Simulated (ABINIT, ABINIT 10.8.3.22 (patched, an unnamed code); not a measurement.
# Ba2H3I (P-3m1): one start, several treatments of the self-energy

How much does the gap of Ba2H3I (P-3m1) depend on the approximation to the self-energy?

Calculated with ABINIT 10.8.3.22 (patched build); LDA and many-body steps on it, plane waves.

This is a report of a sequence of runs, with most program output left out.

## 1. Set-up

Symmetry: P-3m1, No. 164, trigonal system. Conventional cell: a = 4.536 Å, b = 4.536 Å, c = 8.120 Å, α = 90.00°, β = 90.00°, γ = 120.00°. Ba has 7 H at 2.64 to 3.02 Å and 3 I at 3.66 Å nearest. Nearest to H lie 4 Ba at 2.64 to 2.67 Å. Nearest to H lie 6 H at 2.87 Å and 6 Ba at 3.02 Å. Nearest to I lie 6 Ba at 3.66 Å. Farther neighbours and most contacts between anions are not listed.

As a file:

```cif
data_structure
_symmetry_space_group_name_H-M 'P 1'
_symmetry_Int_Tables_number 1
_cell_length_a 4.5364
_cell_length_b 4.5364
_cell_length_c 8.1196
_cell_angle_alpha 90.000
_cell_angle_beta 90.000
_cell_angle_gamma 120.000
_cell_volume 144.71
loop_
_atom_site_label
_atom_site_type_symbol
_atom_site_fract_x
_atom_site_fract_y
_atom_site_fract_z
_atom_site_occupancy
Ba1 Ba 0.66667 0.33333 0.68472 1
Ba2 Ba 0.33333 0.66667 0.31528 1
H3 H 0.66667 0.33333 0.35610 1
H4 H 0.33333 0.66667 0.64390 1
H5 H 0.00000 0.00000 0.50000 1
I6 I 0.00000 0.00000 0.00000 1
```

The cell and positions are those that the Materials Project relaxed with its own functionals (PBE, PBE+U or r2SCAN), kept fixed. Spin-orbit coupling is left out unless a step names it.

## 2. Empty states on the mesh, 3×3×1 mesh, 274 bands

This step: ABINIT 10.8.3.22 (patched build); DFT, LDA, plane waves, norm-conserving pseudopotentials.

The sums over transitions need many empty states on a uniform mesh; this step solves for them.

Contents of run.abi:

```
acell 3*1.0 Angstrom
rprim 
  4.536403231722 0.000000000020 0.000000000000
  -2.268201615878 3.928640440471 0.000000000000
  0.000000000000 0.000000000000 8.119554120000
ntypat 3
znucl 56 1 53
natom 6
typat 1 1 2 2 2 3
xred 
  0.666666666667 0.333333333333 0.684719380000
  0.333333333333 0.666666666667 0.315280620000
  0.666666666667 0.333333333333 0.356100520000
  0.333333333333 0.666666666667 0.643899480000
  0.000000000000 0.000000000000 0.500000000000
  0.000000000000 0.000000000000 0.000000000000
pp_dirpath "pseudos"
pseudos "Ba.upf, H.upf, I.upf"
ecut 31
ngkpt 3 3 1
nshiftk 1
shiftk 0 0 0
kptopt 1
chksymbreak 0
iscf -2
irdden 1
istwfk *1
nband 274
nbdbuf 24
tolwfr 1e-09
nstep 60
prtvol 0
indata_prefix "in"
outdata_prefix "out"
tmpdata_prefix "tmp"
```

On the command line:

```sh
> abinit run.abi > log
```

Elapsed: 4 min, on 1 MPI rank of Arm Neoverse V2, shared host; peak memory 0.2 GiB.

This step gave:

```yaml
gap: 2.309 eV
k_of_the_valence_top: 0, 0, 0
k_of_the_conduction_bottom: 0.3333, 0.3333, 0
least_direct_gap: 2.472 eV
k_points_computed: 3
lowest_point_of_the_top_converged_band_above_the_valence_top: 71.5978 eV
```

On this mesh the gap is 2.309 eV.

The density comes from a self-consistent run that is not shown.

## 3. Screening, 3×3×1 mesh, 110 bands, screening to 114.3 eV

The RPA dielectric matrix is built and inverted for each q.

This step: RPA screening on LDA, plane waves, norm-conserving pseudopotentials.

run.abi, as its differences from that of step 2:

```diff
@@ -24,10 +24,11 @@
 chksymbreak 0
-iscf -2
-irdden 1
 istwfk *1
-nband 274
-nbdbuf 24
-tolwfr 1e-09
-nstep 60
-prtvol 0
+occopt 1
+irdwfk 1
+optdriver 3
+nband 110
+ecuteps 4.2
+inclvkb 2
+awtr 1
+symchi 1
 indata_prefix "in"
```

On the command line:

```sh
> abinit run.abi > log
```

The job ended after 29 s (1 MPI rank; peak memory 0.33 GiB).

Numbers from this step:

```yaml
eps_infinity_with_local_fields_on_this_mesh_along_the_program_s_q_direction: 4.951
the_same_without_local_fields: 5.662
plasma_frequency: 16.91 eV
plane_waves_in_the_screening_matrix: 387
```

Local fields lower ε∞ by 13 %. On a Γ-centred mesh this coarse the value itself is usually too large, while a short band sum pulls it down.

## 4. G0W0, Godby-Needs plasmon pole

The self-energy is evaluated for the states that the input lists, and the levels follow from it, in one-shot runs by the linearised quasiparticle equation.

This step: G0W0 on LDA, plane waves, norm-conserving pseudopotentials.

run.abi, as its differences from that of step 3:

```diff
@@ -27,8 +27,17 @@
 irdwfk 1
-optdriver 3
+optdriver 4
 nband 110
+gwcalctyp 0
+ecutsigx 31
+symsigma 1
+nkptgw 2
+kptgw 
+  0.0000000000 0.0000000000 0.0000000000
+  0.3333333333 0.3333333333 0.0000000000
+bdgw 
+  14 18
+  14 17
 ecuteps 4.2
-inclvkb 2
-awtr 1
-symchi 1
+irdscr 1
+ppmodel 1
 indata_prefix "in"
```

On the command line:

```sh
> abinit run.abi > log
```

Elapsed: 22 s, on 1 MPI rank; peak memory 0.32 GiB.

This step gave:

```
G0W0 gap on the points computed              : 3.913 eV
starting gap on the mesh                     : 2.309 eV
k of the valence top                         : 0, 0, 0
k of the conduction bottom                   : 0.3333, 0.3333, 0
Z at the valence top                         : 0.775
Z at the conduction bottom                   : 0.816
least direct G0W0 gap on the computed points : 3.992 eV
```

The gap on the mesh goes from 2.31 eV to 3.91 eV, a correction of +1.60 eV.

## 5. G0W0, Hybertsen-Louie plasmon pole

run.abi, as its differences from that of step 4:

```diff
@@ -41,3 +41,3 @@
 irdscr 1
-ppmodel 1
+ppmodel 2
 indata_prefix "in"
```

On the command line:

```sh
> abinit run.abi > log
```

Run time: 22 s. Hardware: 1 MPI rank; peak memory 0.32 GiB.

This step gave:

```
G0W0 gap on the points computed              : 4.018 eV
starting gap on the mesh                     : 2.309 eV
k of the valence top                         : 0, 0, 0
k of the conduction bottom                   : 0.3333, 0.3333, 0
Z at the valence top                         : 0.809
Z at the conduction bottom                   : 0.84
least direct G0W0 gap on the computed points : 4.067 eV
```

Against G0W0 in ABINIT (3×3×1 mesh, 110 bands, screening to 114.3 eV, Godby-Needs plasmon pole), the gap moves by +0.105 eV.

## 6. G0W0, Engel-Farid plasmon pole

run.abi, as its differences from that of step 5:

```diff
@@ -41,3 +41,3 @@
 irdscr 1
-ppmodel 2
+ppmodel 4
 indata_prefix "in"
```

On the command line:

```sh
> abinit run.abi > log
```

It took 9.2 s on 1 MPI rank; peak memory 0.31 GiB.

Numbers from this step:

- G0W0 gap on the points computed: 3.914 eV
- starting gap on the mesh: 2.309 eV
- k of the valence top: 0, 0, 0
- k of the conduction bottom: 0.3333, 0.3333, 0
- least direct G0W0 gap on the computed points: 4.012 eV

Against G0W0 in ABINIT (3×3×1 mesh, 110 bands, screening to 114.3 eV, Godby-Needs plasmon pole), the gap moves by +0.001 eV.

## 7. One-shot COHSEX

This step: one-shot COHSEX on LDA, plane waves, norm-conserving pseudopotentials.

run.abi, as its differences from that of step 6:

```diff
@@ -29,3 +29,3 @@
 nband 110
-gwcalctyp 0
+gwcalctyp 7
 ecutsigx 31
@@ -41,3 +41,2 @@
 irdscr 1
-ppmodel 4
 indata_prefix "in"
```

On the command line:

```sh
> abinit run.abi > log
```

Wall time 3.4 s (1 MPI rank); peak memory 0.26 GiB.

Numbers from this step:

```
quasiparticle gap on the points computed              : 4.717 eV
starting gap on the mesh                              : 2.309 eV
k of the valence top                                  : 0, 0, 0
k of the conduction bottom                            : 0.3333, 0.3333, 0
least direct quasiparticle gap on the computed points : 4.891 eV
```

Against G0W0 in ABINIT (3×3×1 mesh, 110 bands, screening to 114.3 eV, Godby-Needs plasmon pole), the gap moves by +0.804 eV.

## 8. One-shot Hartree-Fock

This step: one-shot Hartree-Fock on LDA, plane waves, norm-conserving pseudopotentials.

run.abi, as its differences from that of step 7:

```diff
@@ -28,4 +28,4 @@
 optdriver 4
-nband 110
-gwcalctyp 7
+nband 19
+gwcalctyp 5
 ecutsigx 31
@@ -39,4 +39,4 @@
   14 17
-ecuteps 4.2
-irdscr 1
+ixc_sigma 40
+fftgw 31
 indata_prefix "in"
```

On the command line:

```sh
> abinit run.abi > log
```

Elapsed: 3.1 s, on 1 MPI rank; peak memory 0.21 GiB.

This step gave:

```
quasiparticle gap on the points computed              : 9.526 eV
starting gap on the mesh                              : 2.309 eV
k of the valence top                                  : 0, 0, 0
k of the conduction bottom                            : 0.3333, 0.3333, 0
least direct quasiparticle gap on the computed points : 9.546 eV
```

Against G0W0 in ABINIT (3×3×1 mesh, 110 bands, screening to 114.3 eV, Godby-Needs plasmon pole), the gap moves by +5.613 eV.

## 9. Screening, 3×3×1 mesh, 110 bands, screening to 114.3 eV

This step: RPA screening on LDA, plane waves, norm-conserving pseudopotentials.

run.abi, as its differences from that of step 8:

```diff
@@ -27,16 +27,14 @@
 irdwfk 1
-optdriver 4
-nband 19
-gwcalctyp 5
-ecutsigx 31
-symsigma 1
-nkptgw 2
-kptgw 
-  0.0000000000 0.0000000000 0.0000000000
-  0.3333333333 0.3333333333 0.0000000000
-bdgw 
-  14 18
-  14 17
-ixc_sigma 40
-fftgw 31
+optdriver 3
+nband 110
+ecuteps 4.2
+inclvkb 2
+awtr 1
+symchi 1
+gwcalctyp 2
+nfreqre 16
+freqremax 40 eV
+nfreqim 8
+spmeth 1
+nomegasf 120
 indata_prefix "in"
```

On the command line:

```sh
> abinit run.abi > log
```

The job ended after 42 s (1 MPI rank; peak memory 0.65 GiB).

Numbers from this step:

* ε∞ with local fields, on this mesh, along the program's q direction: 4.972
* the same without local fields: 5.687
* plasma frequency: 16.91 eV
* plane waves in the screening matrix: 387

## 10. G0W0, contour deformation

This step: G0W0 on LDA, plane waves, norm-conserving pseudopotentials.

run.abi, as its differences from that of step 9:

```diff
@@ -27,14 +27,16 @@
 irdwfk 1
-optdriver 3
+optdriver 4
 nband 110
+gwcalctyp 2
+ecutsigx 31
+symsigma 1
+nkptgw 2
+kptgw 
+  0.0000000000 0.0000000000 0.0000000000
+  0.3333333333 0.3333333333 0.0000000000
+bdgw 
+  14 18
+  14 17
 ecuteps 4.2
-inclvkb 2
-awtr 1
-symchi 1
-gwcalctyp 2
-nfreqre 16
-freqremax 40 eV
-nfreqim 8
-spmeth 1
-nomegasf 120
+irdscr 1
 indata_prefix "in"
```

On the command line:

```sh
> abinit run.abi > log
```

Elapsed: 14 s, on 1 MPI rank; peak memory 0.5 GiB.

Numbers from this step:

| Property | Result |
| --- | --- |
| G0W0 gap on the points computed | 3.832 eV |
| starting gap on the mesh | 2.309 eV |
| k of the valence top | 0, 0, 0 |
| k of the conduction bottom | 0.3333, 0.3333, 0 |
| least direct G0W0 gap on the computed points | 3.926 eV |

Against G0W0 in ABINIT (3×3×1 mesh, 110 bands, screening to 114.3 eV, Godby-Needs plasmon pole), the gap moves by −0.081 eV.

## 11. Side by side

Times are wall times on 1 MPI rank of Arm Neoverse V2, shared host, good to a factor of about two. A run's time includes the screening step that it read.

```tsv
run	mesh	bands	screening cutoff (eV)	DFT gap (eV)	gap on the mesh (eV)	direct (eV)	ε∞ used	time
G0W0, Godby-Needs plasmon pole	3×3×1	110	114.3	2.309	3.913	3.992	4.95	51 s
G0W0, Hybertsen-Louie plasmon pole	3×3×1	110	114.3	2.309	4.018	4.067	4.95	51 s
G0W0, Engel-Farid plasmon pole	3×3×1	110	114.3	2.309	3.914	4.012	4.95	38 s
one-shot COHSEX	3×3×1	110	114.3	2.309	4.717	4.891	4.95	33 s
one-shot Hartree-Fock	3×3×1	-	-	2.309	9.526	9.546	-	3.1 s
G0W0, contour deformation	3×3×1	110	114.3	2.309	3.832	3.926	4.97	55 s
```

## 12. Results

```yaml
g0w0_godby_needs_plasmon_pole: 3.913 eV
g0w0_hybertsen_louie_plasmon_pole: 4.018 eV
g0w0_engel_farid_plasmon_pole: 3.914 eV
one_shot_cohsex: 4.717 eV
one_shot_hartree_fock: 9.526 eV
g0w0_contour_deformation: 3.832 eV
known_limits: not at the basis limit; no spin-orbit coupling; coarse k mesh
```

In words: G0W0, Hybertsen-Louie plasmon pole: +0.105 eV against G0W0, Godby-Needs plasmon pole. G0W0, Engel-Farid plasmon pole: +0.001 eV against G0W0, Godby-Needs plasmon pole. One-shot COHSEX: +0.804 eV against G0W0, Godby-Needs plasmon pole. One-shot Hartree-Fock: +5.613 eV against G0W0, Godby-Needs plasmon pole. G0W0, contour deformation: −0.081 eV against G0W0, Godby-Needs plasmon pole. Bare exchange alone opens the gap to 9.53 eV; against G0W0, correlation takes back 5.61 eV. Static COHSEX lies above G0W0: it lacks the factor Z and overstates the Coulomb hole of the filled states. Bands and cutoff are finite, so the gap is not at the basis limit. The miss can reach some tenths of an eV and take either sign; the mesh is an error of its own. In the G0W0 runs levels were corrected at 2 k points alone, so a gap called «on the mesh» is the least over those, and an edge elsewhere would be missed. A denser mesh or path gives a starting gap of 1.96 eV: the GW mesh misses a band edge, so its gaps are not the fundamental one. The 3×3×1 mesh is coarse for this cell, which bears on the long-range parts of exchange and screening. The many-body steps are scalar-relativistic: spin-orbit coupling is not in them.

[Paths, hosts, dates, memory and timing lines, banners, echoed tables and standing remarks are left out of the program output.]

[Logs are printed without paths, hosts, clocks, repeated set-up lines and the standing remarks that a program may print on its own settings, such as how far it seeks lower states.]

[Runs of the session that timed out or met a known fault of the program may be left out.]

[Hosts, paths, dates, database ids (printed as entryN), source tags and the programs' standing remarks are cut or masked in the printed files.]

[G0W0 gaps are taken among the corrected bands and points alone; a level outside them can change the order at an edge.]

[Where the unnamed code stands beside ABINIT at settings called matched, ABINIT's density can come from a denser mesh and the files from another edition; pairs whose starting gaps differed by over 0.03 eV were left out, so agreement reads better than it is.]
